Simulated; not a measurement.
# Zr3N4 (I-43d): the dielectric response by several routes, part 2 of 2

How strongly does Zr3N4 (I-43d) screen? Routes: perturbation theory, a sum over states and the RPA step of G0W0.

Linear response on PBE, plane waves, PAW. Known limits of the many-body steps: not at the basis limit; no spin-orbit coupling; coarse k mesh.

So far. Step 2 (Response to a homogeneous field): One over ε∞ averages 0.08, well under the quarter of exact exchange in PBE0, which by this rule of thumb may open the gap too far. Step 3 (Independent-particle spectrum): The sum gives ε∞ = 12.58 without local fields.

## Step 3: Independent-particle spectrum (continued)

Level of this step: independent-particle optics on PBE, plane waves, PAW; PAW set soft_1.

Independent particles, no local fields, Gaussian width 0.2 eV. ε₂, xx=yy=zz against photon energy; read off at these points:

photon energy (eV), ε₂, xx=yy=zz and a bar:
```
      0.0        0.0 
      1.0        0.0 
      2.0        1.3 ##
      3.0        9.9 ################
      3.4       18.2 ##############################
      4.0       13.6 ######################
      5.0       15.4 #########################
      6.0       12.0 ####################
      7.0       10.7 ##################
      8.0        8.1 #############
      9.0        6.0 ##########
     10.0        4.0 #######
     11.0        2.3 ####
     12.0        1.3 ##
     13.0        1.2 ##
     14.0        1.3 ##
     15.0        1.5 ###
     16.0        1.5 ###
     17.0        2.3 ####
     18.0        1.9 ###
     19.0        1.5 ###
     20.0        1.3 ##
     21.0        1.3 ##
     22.0        0.7 #
     23.0        0.4 #
     24.0        0.4 #
     25.0        0.4 #
```

The loss function, xx=yy=zz has structure finer than the step of the table below, so its rows give means over 1 eV, whole bins alone (the curve runs from 0 to 25 eV). Peaks (eV: height): 13.5: 0.868, 22.8: 2.28.

Independent particles, no local fields, Gaussian width 0.2 eV. The loss function, xx=yy=zz by photon energy; means over each step:

```csv
photon energy (eV),"loss function, xx=yy=zz"
1,2.5e-4
2,0.00496
3,0.0203
4,0.0494
5,0.0627
6,0.0826
7,0.0946
8,0.110
9,0.128
10,0.170
11,0.199
12,0.374
13,0.723
14,0.766
15,0.617
16,0.529
17,0.445
18,0.515
19,0.612
20,0.703
21,0.749
22,1.19
23,1.97
24,1.18
```

## Step 4: RPA screening from the G0W0 run

Now the one-shot GW correction: screening in the RPA, then the self-energy of the levels asked for. This step takes PAW set soft_1 files.

This step: G0W0 on PBE, plane waves, PAW; PAW set soft_1.

Contents of input.yaml:

```yaml
crystal:
  lattice:
    - [-3.37, 3.37, 3.37]
    - [3.37, -3.37, 3.37]
    - [3.37, 3.37, -3.37]
  atoms:
    - { symbol: Zr, position: [0.25, 0.625, 0.375] }
    - { symbol: Zr, position: [0.375, 0.25, 0.625] }
    - { symbol: Zr, position: [0.75, 0.875, 0.125] }
    - { symbol: Zr, position: [0.125, 0.75, 0.875] }
    - { symbol: Zr, position: [0.625, 0.375, 0.25] }
    - { symbol: Zr, position: [0.875, 0.125, 0.75] }
    - { symbol: "N", position: [0.126, 0.126, 0.126] }
    - { symbol: "N", position: [0.874, 0.5, 0.0] }
    - { symbol: "N", position: [0.5, 0.0, 0.374] }
    - { symbol: "N", position: [0.0, 0.874, 0.5] }
    - { symbol: "N", position: [0.374, 0.5, 0.0] }
    - { symbol: "N", position: [0.626, 0.626, 0.626] }
    - { symbol: "N", position: [0.0, 0.374, 0.5] }
    - { symbol: "N", position: [0.5, 0.0, 0.874] }
kpoints:
  mp_grid: { grid: [4, 4, 4] }
hamiltonian:
  xc: pbe
  pseudopotentials: { kind: paw, paw: { folder: soft_1 } }
scf:
  occupations: { method: fixed }
gw:
  n_empty_bands: 839
  ecut_chi: 180.0
  qp_bands: [v4, c4]
  qp_kpoints: band_edges
  screening: { model: contour_deformation }
```

On the command line:

```console
> dft run input.yaml --threads 2 --pin off --max-ram 73728MiB --backend cuda --events-out ev --progress --plain --runs-dir out --devices 1 --max-vram 13GiB
```

Numbers of over 12 decimals in the logs are rounded to 6 here.

The program printed:

```text
GPUs: using 1 of 1 available (devices: 1).
[...]
GPU FFT provider: cuFFT
GPU libraries: cuBLAS 13.8.2, cuFFT 12.4.0, cuSOLVER 12.3.4
Crystal: 14 atoms, lattice volume = 153.091 Å³
Basis set: ecut = 420 eV, 3043 PW (Γ)
Bands: 70, of which v1, the nominal top of the filled ones, is band 56 counted from 1 (55 counted from 0)
Symmetry: 24 space group operations
[...]
k-points: 8 of 64 (time reversal used)
[...]
0    60     17.7006   -11.3955    -4.8011   -16.5961  0.7917    18.1017    18.1001  root
[...]
7    57     19.6000   -12.4503    -5.1278   -18.0415  0.7607    20.0668    20.0633  root
     7    58     19.6000   -12.4503    -5.1278   -18.0415  0.7607    20.0668    20.0633  root
     7    59     19.6000   -12.4503    -5.1278   -18.0415  0.7607    20.0668    20.0633  root
     7    60     19.6000   -12.4503    -5.1278   -18.0415  0.7607    20.0668    20.0633  root
[key lines of the parts left out:]
SCF converged after 8 iterations
Free energy (F): -28195.909251 eV
Fermi energy:    16.198239 eV
```

Elapsed: 68 s, on 1 × NVIDIA H100 80GB HBM3 (shared by 6 runs) with 2 threads of AMD EPYC 7R13 (Zen 3), shared host; peak memory 2.8 GiB; 87 s of CPU time.

Numbers from this step:

```
bands summed                                 : 895
RPA ε∞ on this mesh (eigenvalues)            : 11.87, 11.87, 11.87
plane waves in the screening matrix          : 887
G0W0 gap on the mesh                         : 1.254 eV
k of the valence top                         : 0, 0, 0
k of the conduction bottom                   : 0, 0, 0
starting gap on the mesh                     : 0.6894 eV
least direct G0W0 gap on the computed points : 1.254 eV
```

The gap on the mesh goes from 0.69 eV to 1.25 eV, a correction of +0.56 eV. Between the two edge states, bare exchange in place of the xc potential would open the gap by 7.49 eV, and correlation takes back 6.92 eV.

Mean over the mesh in bins of 0.25 1/Å. The static inverse dielectric function, diagonal by length of q+G:

```csv
length of q+G (Å⁻¹),"static inverse dielectric function, diagonal"
0.33,0.103
0.55,0.133
0.80,0.183
1.25,0.294
1.49,0.360
1.74,0.427
1.99,0.492
2.50,0.610
2.77,0.661
3.01,0.700
3.25,0.734
3.75,0.792
4.00,0.817
4.25,0.838
4.50,0.859
5.00,0.894
5.25,0.910
5.50,0.924
5.75,0.936
6.25,0.956
6.50,0.963
6.75,0.970
```

## Step 5: The values together

Times are wall times on 1 × NVIDIA H100 80GB HBM3 (shared by 6 runs) with 2 threads of AMD EPYC 7R13 (Zen 3), shared host, good to a factor of about two.

```csv
method,mesh,"ε∞, low",middle,high,mean,time
perturbation theory (local fields and xc kernel),4×4×4 (response on 64 points),12.35,12.35,12.35,12.35,25 s
sum over states (no local fields),6×6×6,12.58,12.58,12.58,12.58,18 s
"RPA with local fields, on the GW mesh",4×4×4,11.87,11.87,11.87,11.87,68 s
```

## Step 6: Summary of results

| Item | Value |
| --- | --- |
| perturbation theory (local fields and xc kernel) | 12.35, 12.35, 12.35 |
| sum over states (no local fields) | 12.58, 12.58, 12.58 |
| RPA with local fields, on the GW mesh | 11.87, 11.87, 11.87 |

In words: Mean Born effective charge: Zr1 5.03, N7 -3.78 e. The ε₂, xx=yy=zz has its highest peak at 3.4 eV. The most distinct maxima of the loss function, xx=yy=zz lie at 13.5 and 22.8 eV, the highest at 22.8 eV. The sum without local fields gives 12.58 in the mean against 12.35 by perturbation theory; local fields lower ε∞ and the xc kernel gives part of it back, though the sum also carries the error of its own mesh. The RPA values on the 4×4×4 mesh average 0.96 times those of perturbation theory (means 11.87 and 12.35). Without the xc kernel RPA should lie a little lower, as the mean does. PBE usually puts the gap too low, which tends to raise ε∞. Ions are clamped, so the lattice part of the static constant is not in these numbers.

[Paths, hosts, dates, memory and timing lines, banners, echoed tables and standing remarks are left out of the program output.]

[Logs are printed without paths, hosts, clocks, repeated set-up lines and the standing remarks that a program may print on its own settings, such as how far it seeks lower states.]

[Runs of the session that timed out or met a known fault of the program may be left out.]

[Cells called generated may have been cut or substituted from an entry of the Crystallography Open Database or the Materials Project.]

[Hosts, paths, dates, database ids (printed as entryN), source tags and the programs' standing remarks are cut or masked in the printed files.]
